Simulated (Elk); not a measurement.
## Optical spectrum of RbCl, level by level

Aim: to see which settings the spectrum of RbCl depends on, and what each costs. The cell comes from an older database entry, whose edges can differ from later determinations, mostly by under a per cent.

Method: DFT, LDA, all-electron APW+lo, Dirac cores, scalar-relativistic bands, independent-particle optical response without local fields, in Elk 11.2.3 (patched build).

Report form: the programs' logs are mostly left out.

The database entry behind the starting cell differs from later determinations by our own check (about 0.5 % short), so it need not match the best structure at ambient conditions.

## Step 1: The starting structure

Symmetry: Fm-3m, No. 225, cubic system. Conventional cell: a = 6.548 Å, b = 6.548 Å, c = 6.548 Å, α = 90.00°, β = 90.00°, γ = 90.00°. Rb has 6 Cl at 3.27 Å nearest. Cl has 6 Rb at 3.27 Å nearest. Farther neighbours and most contacts between anions are not listed.

## Step 2: Ground state

First the ground state: is it a metal or has it a gap?

This step: DFT, LDA, all-electron APW+lo, Dirac cores, scalar-relativistic bands, ground state (Elk 11.2.3 (patched build)).

elk.in reads:

```
tasks
  0
  120

xctype
  3

nempty
  12

lorbcnd
  .true.

rgkmax
  7.0

swidth
  0.0018375

maxscl
  100

epsengy
  1e-05

sppath
  './'

avec
  0.000000000000 6.186963332025 6.186963332025
  6.186963332025 0.000000000000 6.186963332025
  6.186963332025 6.186963332025 0.000000000000

atoms
  2
  'Rb.in'
  1
  0.000000000000 0.000000000000 0.000000000000   0.000 0.000 0.000
  'Cl.in'
  1
  0.500000000000 0.500000000000 0.500000000000   0.000 0.000 0.000

ngridk
  8 8 8
```

On the command line:

```bash
> OMP_NUM_THREADS=4 elk
```

Run time: 8.9 s. Hardware: 4 threads of Intel Xeon Platinum 8488C (Sapphire Rapids), shared host; peak memory 0.1 GiB.

Numbers from this step:

```
total energy           : -3438 Ha
Fermi energy           : 0.1927 eV
DOS at the Fermi level : 2.00e-9 states/eV/cell
gap on the k-mesh      : 4.596 eV
direct gap on the mesh : 4.596 eV
```

There is a gap, 4.60 eV on this mesh (points off the mesh can give less), so no carriers' term is needed.

## Step 3: Independent particles

With the density converged, the vertical transitions are summed over the zone.

This step: DFT, LDA, all-electron APW+lo, Dirac cores, scalar-relativistic bands, independent-particle optical response without local fields (Elk 11.2.3 (patched build)).

elk.in, as its differences from that of step 2:

```diff
@@ -1,4 +1,6 @@
 tasks
-  0
-  120
+  121
+
+optcomp
+  1 1
 
@@ -17,9 +19,7 @@
 swidth
-  0.0018375
+  0.0055124
 
-maxscl
-  100
-
-epsengy
-  1e-05
+wplot
+  400 100 0
+  0.0 0.58799
```

On the command line:

```bash
> OMP_NUM_THREADS=4 elk
```

Run time: 0.74 s. Hardware: 4 threads; peak memory 0.04 GiB.

This step gave:

| Item | Value |
| --- | --- |
| electronic dielectric constant ε∞, mean over x, y and z (by symmetry where fewer were run) | 2.623 |
| main peak of Im epsilon, first axis | 9.952 eV |

Values under the direct gap are tails of Lorentzian lines. Im ε, E ∥ x against photon energy; read off at these points:

| photon energy (eV) | Im ε, E ∥ x |
| --- | --- |
| 0.00 | 0 |
| 0.50 | 0.00301 |
| 1.00 | 0.00620 |
| 1.50 | 0.00976 |
| 2.00 | 0.0140 |
| 2.50 | 0.0194 |
| 3.00 | 0.0268 |
| 3.50 | 0.0383 |
| 4.00 | 0.0606 |
| 4.50 | 0.158 |
| 5.00 | 0.634 |
| 5.50 | 0.608 |
| 6.00 | 1.16 |
| 6.50 | 1.98 |
| 7.00 | 2.46 |
| 7.50 | 3.10 |
| 7.56 | 3.19 |
| 8.00 | 2.42 |
| 8.50 | 1.27 |
| 9.00 | 1.56 |
| 9.50 | 2.79 |
| 10.00 | 4.09 |
| 10.50 | 2.60 |
| 11.00 | 1.55 |
| 11.50 | 1.18 |
| 12.00 | 0.724 |
| 12.50 | 1.02 |
| 13.00 | 0.838 |
| 13.50 | 1.04 |
| 14.00 | 0.984 |
| 14.50 | 1.40 |
| 15.00 | 2.05 |
| 15.50 | 2.55 |

The most distinct maxima of the Im ε, E ∥ x lie at 7.56, 9.96 and 15.52 eV, the highest at 9.96 eV. 

## Step 4: RPA with local fields

Local fields let the induced charge screen the field inside the cell, which as a rule lowers ε, most along directions where the density is uneven.

This step: DFT, LDA, all-electron APW+lo, Dirac cores, scalar-relativistic bands, RPA, optical limit (Elk 11.2.3 (patched build)).

elk.in, as its differences from that of step 3:

```diff
@@ -1,3 +1,9 @@
 tasks
-  121
+  320
+
+fxctype
+  1
+
+gmaxrf
+  2.0
```

On the command line:

```bash
> OMP_NUM_THREADS=4 elk
```

It took 2.5 min on 4 threads; peak memory 0.15 GiB.

Numbers from this step:

| Quantity | Value |
| --- | --- |
| electronic dielectric constant ε∞, mean over x, y and z (by symmetry where fewer were run) | 2.260 |
| main peak of Im epsilon, first axis | 10.05 eV |
| centre of weight of the strongest loss peak in the window | 11.99 eV |

The runs together. The Im ε by photon energy; read off at these points:

| photon energy (eV) | base run | RPA with local fields |
| --- | --- | --- |
| 0.00 | 0 | - |
| 0.50 | 0.00301 | 0.00225 |
| 1.00 | 0.00620 | 0.00464 |
| 1.50 | 0.00976 | 0.00733 |
| 2.00 | 0.0140 | 0.0105 |
| 2.50 | 0.0194 | 0.0147 |
| 3.00 | 0.0268 | 0.0204 |
| 3.50 | 0.0383 | 0.0295 |
| 4.00 | 0.0606 | 0.0478 |
| 4.50 | 0.158 | 0.135 |
| 5.00 | 0.634 | 0.558 |
| 5.50 | 0.608 | 0.508 |
| 6.00 | 1.16 | 0.923 |
| 6.50 | 1.98 | 1.33 |
| 7.00 | 2.46 | 1.66 |
| 7.50 | 3.10 | 2.17 |
| 7.56 | 3.19 | 2.32 |
| 7.64 | 3.12 | 2.38 |
| 8.00 | 2.42 | 2.05 |
| 8.50 | 1.27 | 0.981 |
| 9.00 | 1.56 | 0.877 |
| 9.50 | 2.79 | 1.59 |
| 10.00 | 4.09 | 2.55 |
| 10.50 | 2.60 | 2.09 |
| 11.00 | 1.55 | 1.94 |
| 11.50 | 1.18 | 1.40 |
| 12.00 | 0.724 | 0.751 |
| 12.50 | 1.02 | 0.902 |
| 13.00 | 0.838 | 0.742 |
| 13.50 | 1.04 | 0.827 |
| 14.00 | 0.984 | 0.589 |
| 14.50 | 1.40 | 0.663 |
| 15.00 | 2.05 | 0.650 |
| 15.50 | 2.55 | 0.876 |

ε∞ goes from 2.62 to 2.26 and the main peak goes from 9.95 to 10.1 eV, at 16 times the base run's time with the bands' step included (this step alone took 2.5 min, against 0.74 s).

## Step 5: Bootstrap kernel

The bootstrap kernel takes its long-range strength from the dielectric function itself, with no typed parameter.

This step: DFT, LDA, all-electron APW+lo, Dirac cores, scalar-relativistic bands, linear-response TDDFT with the bootstrap kernel, optical limit (Elk 11.2.3 (patched build)).

elk.in, as its differences from that of step 4:

```diff
@@ -4,3 +4,3 @@
 fxctype
-  1
+  210
```

On the command line:

```bash
> OMP_NUM_THREADS=4 elk
```

Wall time 2.6 min (4 threads); peak memory 0.15 GiB; 9.4 min of CPU time.

Numbers from this step:

```
electronic dielectric constant ε∞, mean over x, y and z (by symmetry where fewer were run) : 2.646
main peak of Im epsilon, first axis                                                        : 6.526 eV
centre of weight of the strongest loss peak in the window                                  : 11.55 eV
```

The Im ε has structure finer than the step of the table below, so its rows give means over 0.5 eV, whole bins alone (the curve runs from 0.0400 to 16.0 eV). Peaks (eV: height): RPA with local fields 7.64: 2.38, 10.04: 2.62, 10.76: 2.50; bootstrap kernel 5.04: 1.67, 5.84: 2.53, 6.52: 3.42, 7.48: 3.14, 9.92: 3.11.

The runs together. Im ε against photon energy; means over each step:

| photon energy (eV) | RPA with local fields | bootstrap kernel |
| --- | --- | --- |
| 0.5 | 0.00226 | 0.00388 |
| 1.0 | 0.00466 | 0.00803 |
| 1.5 | 0.00735 | 0.0128 |
| 2.0 | 0.0106 | 0.0188 |
| 2.5 | 0.0147 | 0.0267 |
| 3.0 | 0.0205 | 0.0386 |
| 3.5 | 0.0298 | 0.0589 |
| 4.0 | 0.0495 | 0.106 |
| 4.5 | 0.135 | 0.334 |
| 5.0 | 0.461 | 1.18 |
| 5.5 | 0.540 | 1.47 |
| 6.0 | 0.935 | 2.22 |
| 6.5 | 1.24 | 2.86 |
| 7.0 | 1.59 | 2.89 |
| 7.5 | 2.11 | 2.89 |
| 8.0 | 1.93 | 1.79 |
| 8.5 | 0.972 | 1.04 |
| 9.0 | 0.928 | 1.51 |
| 9.5 | 1.56 | 2.35 |
| 10.0 | 2.26 | 2.65 |
| 10.5 | 2.20 | 2.01 |
| 11.0 | 1.96 | 1.40 |
| 11.5 | 1.38 | 1.01 |
| 12.0 | 0.793 | 0.633 |
| 12.5 | 0.865 | 0.771 |
| 13.0 | 0.739 | 0.669 |
| 13.5 | 0.776 | 0.758 |
| 14.0 | 0.591 | 0.616 |
| 14.5 | 0.648 | 0.734 |
| 15.0 | 0.681 | 0.845 |
| 15.5 | 0.866 | 1.07 |

Against “RPA with local fields”: ε∞ goes from 2.26 to 2.65, the main peak, at 10.1 eV before, now lies at 6.53 eV (another peak of like height takes the lead) and the centre of weight of the strongest loss peak goes from 12.0 to 11.6 eV, at about the same cost with the bands' step included (this step alone took 2.6 min, against 2.5 min).

## Step 6: Ground state with PBE

The potential changes, so the ground state is converged anew from the last density.

This step: DFT, PBE, all-electron APW+lo, Dirac cores, scalar-relativistic bands, ground state (Elk 11.2.3 (patched build)).

elk.in, as its differences from that of step 5:

```diff
@@ -1,15 +1,7 @@
 tasks
-  320
-
-fxctype
-  210
-
-gmaxrf
-  2.0
-
-optcomp
-  1 1
+  1
+  120
 
 xctype
-  3
+  20
 
@@ -25,7 +17,9 @@
 swidth
-  0.0055124
+  0.0018375
 
-wplot
-  400 100 0
-  0.0 0.58799
+maxscl
+  100
+
+epsengy
+  1e-05
```

On the command line:

```bash
> OMP_NUM_THREADS=4 elk
```

Wall time 11 s (4 threads); peak memory 0.1 GiB.

Read-outs, printed or worked out from the files:

```
total energy           : -3443 Ha
Fermi energy           : 0.4533 eV
gap on the k-mesh      : 5.074 eV
direct gap on the mesh : 5.074 eV
```

With PBE the gap on the mesh is 5.07 eV, against 4.60 eV in the first ground state.

## Step 7: Functional PBE

The cell stays as it is, so only the potential changes with the functional.

This step: DFT, PBE, all-electron APW+lo, Dirac cores, scalar-relativistic bands, independent-particle optical response without local fields (Elk 11.2.3 (patched build)).

elk.in, as its differences from that of step 6:

```diff
@@ -1,4 +1,6 @@
 tasks
-  1
-  120
+  121
+
+optcomp
+  1 1
 
@@ -17,9 +19,7 @@
 swidth
-  0.0018375
+  0.0055124
 
-maxscl
-  100
-
-epsengy
-  1e-05
+wplot
+  400 100 0
+  0.0 0.58799
```

On the command line:

```bash
> OMP_NUM_THREADS=4 elk
```

Elapsed: 0.92 s, on 4 threads; peak memory 0.04 GiB; 3.4 s of CPU time.

Numbers from this step:

```
electronic dielectric constant ε∞, mean over x, y and z (by symmetry where fewer were run) : 2.499
main peak of Im epsilon, first axis                                                        : 10.21 eV
centre of weight of the strongest loss peak in the window                                  : 11.72 eV
```

The runs together. Table of Im ε by photon energy; read off at these points:

| photon energy (eV) | base run | functional PBE |
| --- | --- | --- |
| 0.00 | 0 | 0 |
| 0.50 | 0.00301 | 0.00243 |
| 1.00 | 0.00620 | 0.00498 |
| 1.50 | 0.00976 | 0.00778 |
| 2.00 | 0.0140 | 0.0110 |
| 2.50 | 0.0194 | 0.0150 |
| 3.00 | 0.0268 | 0.0201 |
| 3.50 | 0.0383 | 0.0272 |
| 4.00 | 0.0606 | 0.0384 |
| 4.50 | 0.158 | 0.0602 |
| 5.00 | 0.634 | 0.156 |
| 5.50 | 0.608 | 0.629 |
| 6.00 | 1.16 | 0.646 |
| 6.50 | 1.98 | 1.20 |
| 7.00 | 2.46 | 2.07 |
| 7.50 | 3.10 | 2.34 |
| 7.56 | 3.19 | 2.35 |
| 8.00 | 2.42 | 3.03 |
| 8.50 | 1.27 | 1.85 |
| 9.00 | 1.56 | 1.16 |
| 9.50 | 2.79 | 2.22 |
| 10.00 | 4.09 | 3.06 |
| 10.20 | 2.96 | 3.90 |
| 10.50 | 2.60 | 3.02 |
| 11.00 | 1.55 | 2.48 |
| 11.50 | 1.18 | 1.27 |
| 12.00 | 0.724 | 0.739 |
| 12.50 | 1.02 | 0.847 |
| 13.00 | 0.838 | 0.787 |
| 13.50 | 1.04 | 0.905 |
| 14.00 | 0.984 | 0.847 |
| 14.50 | 1.40 | 1.08 |
| 15.00 | 2.05 | 1.53 |
| 15.50 | 2.55 | 2.48 |

ε∞ goes from 2.62 to 2.50 and the main peak goes from 9.95 to 10.2 eV, at about the same cost with the bands' step included (this step alone took 0.92 s, against 0.74 s).

## Step 8: Ground state with TB-mBJ

This step: DFT, mBJ, all-electron APW+lo, Dirac cores, scalar-relativistic bands, ground state (Elk 11.2.3 (patched build)).

elk.in, as its differences from that of step 7:

```diff
@@ -1,9 +1,10 @@
 tasks
-  121
-
-optcomp
-  1 1
+  1
+  120
 
 xctype
-  20
+  100 208 12
+
+metagga
+  .true.
 
@@ -19,7 +20,9 @@
 swidth
-  0.0055124
+  0.0018375
 
-wplot
-  400 100 0
-  0.0 0.58799
+maxscl
+  100
+
+epsengy
+  1e-05
```

On the command line:

```bash
> OMP_NUM_THREADS=4 elk
```

Run time: 41 s. Hardware: 4 threads; peak memory 0.19 GiB.

This step gave:

* Fermi energy: 1.257 eV
* gap on the k-mesh: 8.009 eV
* direct gap on the mesh: 8.009 eV

With TB-mBJ the gap on the mesh is 8.01 eV, against 4.60 eV in the first ground state.

## Step 9: Functional TB-mBJ

The TB-mBJ potential is a meta-GGA potential fitted to gaps; it has no energy functional, so it serves for bands and spectra only.

This step: DFT, mBJ, all-electron APW+lo, Dirac cores, scalar-relativistic bands, independent-particle optical response without local fields (Elk 11.2.3 (patched build)).

elk.in, as its differences from that of step 8:

```diff
@@ -1,4 +1,6 @@
 tasks
-  1
-  120
+  121
+
+optcomp
+  1 1
 
@@ -20,9 +22,7 @@
 swidth
-  0.0018375
+  0.0055124
 
-maxscl
-  100
-
-epsengy
-  1e-05
+wplot
+  400 100 0
+  0.0 0.58799
```

On the command line:

```bash
> OMP_NUM_THREADS=4 elk
```

Elapsed: 1.1 s, on 4 threads; peak memory 0.07 GiB; 4 s of CPU time.

This step gave:

```
electronic dielectric constant ε∞, mean over x, y and z (by symmetry where fewer were run) : 2.055
main peak of Im epsilon, first axis                                                        : 11.43 eV
centre of weight of the strongest loss peak in the window                                  : 12.98 eV
```

TB-mBJ gaps from this build of Elk lie 0.1 to 0.25 eV off published all-electron values in test cases.

The Im ε has structure finer than the step of the table below, so its rows give means over 0.5 eV, whole bins alone (the curve runs from 0 to 16.0 eV). Peaks (eV: height): base run 7.56: 3.19, 9.96: 4.23, 15.52: 2.56; functional TB-mBJ 10.40: 2.82, 11.44: 2.94.

The runs together. The Im ε by photon energy; means over each step:

| photon energy (eV) | base run | functional TB-mBJ |
| --- | --- | --- |
| 0.5 | 0.00302 | 9.7e-4 |
| 1.0 | 0.00621 | 0.00196 |
| 1.5 | 0.00979 | 0.00299 |
| 2.0 | 0.0141 | 0.00411 |
| 2.5 | 0.0195 | 0.00533 |
| 3.0 | 0.0270 | 0.00670 |
| 3.5 | 0.0387 | 0.00829 |
| 4.0 | 0.0625 | 0.0102 |
| 4.5 | 0.159 | 0.0124 |
| 5.0 | 0.521 | 0.0153 |
| 5.5 | 0.645 | 0.0190 |
| 6.0 | 1.20 | 0.0241 |
| 6.5 | 1.82 | 0.0315 |
| 7.0 | 2.36 | 0.0435 |
| 7.5 | 2.95 | 0.0681 |
| 8.0 | 2.30 | 0.162 |
| 8.5 | 1.28 | 0.444 |
| 9.0 | 1.65 | 1.04 |
| 9.5 | 2.81 | 1.49 |
| 10.0 | 3.58 | 2.05 |
| 10.5 | 2.71 | 2.68 |
| 11.0 | 1.67 | 2.42 |
| 11.5 | 1.14 | 2.83 |
| 12.0 | 0.748 | 2.36 |
| 12.5 | 0.960 | 1.69 |
| 13.0 | 0.834 | 1.20 |
| 13.5 | 0.983 | 0.688 |
| 14.0 | 0.979 | 0.811 |
| 14.5 | 1.43 | 0.832 |
| 15.0 | 2.07 | 1.13 |
| 15.5 | 2.44 | 1.08 |

ε∞ goes from 2.62 to 2.06 and the main peak goes from 9.95 to 11.4 eV, at 4.3 times the base run's time with the bands' step included (this step alone took 1.1 s, against 0.74 s).

## Step 10: RPA with local fields, TB-mBJ

The induced potential is part of this response.

This step: DFT, mBJ, all-electron APW+lo, Dirac cores, scalar-relativistic bands, RPA, optical limit (Elk 11.2.3 (patched build)).

elk.in, as its differences from that of step 9:

```diff
@@ -1,3 +1,9 @@
 tasks
-  121
+  320
+
+fxctype
+  1
+
+gmaxrf
+  2.0
```

On the command line:

```bash
> OMP_NUM_THREADS=4 elk
```

It took 4.5 min on 4 threads; peak memory 0.14 GiB.

Read-outs, printed or worked out from the files:

| Quantity | Value |
| --- | --- |
| electronic dielectric constant ε∞, mean over x, y and z (by symmetry where fewer were run) | 1.761 |
| main peak of Im epsilon, first axis | 11.86 eV |
| centre of weight of the strongest loss peak in the window | 13.28 eV |

TB-mBJ gaps from this build of Elk lie 0.1 to 0.25 eV off published all-electron values in test cases.

The runs together. Im ε against photon energy; read off at these points:

| photon energy (eV) | functional TB-mBJ | RPA with local fields, TB-mBJ |
| --- | --- | --- |
| 0.00 | 0 | - |
| 0.50 | 9.7e-4 | 6.1e-4 |
| 1.00 | 0.00195 | 0.00122 |
| 1.50 | 0.00299 | 0.00187 |
| 2.00 | 0.00410 | 0.00256 |
| 2.50 | 0.00532 | 0.00332 |
| 3.00 | 0.00670 | 0.00417 |
| 3.50 | 0.00828 | 0.00515 |
| 4.00 | 0.0101 | 0.00629 |
| 4.50 | 0.0124 | 0.00768 |
| 5.00 | 0.0153 | 0.00942 |
| 5.50 | 0.0190 | 0.0117 |
| 6.00 | 0.0240 | 0.0147 |
| 6.50 | 0.0313 | 0.0192 |
| 7.00 | 0.0431 | 0.0266 |
| 7.50 | 0.0663 | 0.0417 |
| 8.00 | 0.154 | 0.108 |
| 8.50 | 0.418 | 0.300 |
| 9.00 | 1.11 | 0.677 |
| 9.50 | 1.45 | 0.744 |
| 10.00 | 1.95 | 1.08 |
| 10.40 | 2.82 | 1.61 |
| 10.50 | 2.75 | 1.69 |
| 11.00 | 2.19 | 1.20 |
| 11.44 | 2.94 | 1.51 |
| 11.50 | 2.88 | 1.49 |
| 11.88 | 2.56 | 1.70 |
| 12.00 | 2.24 | 1.60 |
| 12.50 | 1.68 | 1.27 |
| 13.00 | 1.21 | 1.26 |
| 13.50 | 0.612 | 0.600 |
| 14.00 | 0.905 | 0.637 |
| 14.50 | 0.856 | 0.429 |
| 15.00 | 1.23 | 0.518 |
| 15.50 | 1.01 | 0.405 |

Against “functional TB-mBJ”: ε∞ goes from 2.06 to 1.76, the main peak goes from 11.4 to 11.9 eV and the centre of weight of the strongest loss peak goes from 13.0 to 13.3 eV, at 7.4 times that run's time with the bands' step included (this step alone took 4.5 min, against 1.1 s).

## Step 11: Bootstrap kernel, TB-mBJ

A long-range kernel whose strength is iterated with ε.

This step: DFT, mBJ, all-electron APW+lo, Dirac cores, scalar-relativistic bands, linear-response TDDFT with the bootstrap kernel, optical limit (Elk 11.2.3 (patched build)).

elk.in, as its differences from that of step 10:

```diff
@@ -4,3 +4,3 @@
 fxctype
-  1
+  210
```

On the command line:

```bash
> OMP_NUM_THREADS=4 elk
```

Run time: 4.3 min. Hardware: 4 threads; peak memory 0.14 GiB.

This step gave:

- electronic dielectric constant ε∞, mean over x, y and z (by symmetry where fewer were run): 2.040
- main peak of Im epsilon, first axis: 9.540 eV
- centre of weight of the strongest loss peak in the window: 12.65 eV

TB-mBJ gaps from this build of Elk lie 0.1 to 0.25 eV off published all-electron values in test cases.

[end of part 1 of 2]

[Machine, clock and banner lines and Python warnings are left out of the logs.]

[Logs are printed without paths, hosts, clocks, repeated set-up lines and the standing remarks that a program may print on its own settings, such as how far it seeks lower states.]

[Hosts, paths, dates, database ids (printed as entryN), source tags and the programs' standing remarks are cut or masked in the printed files.]
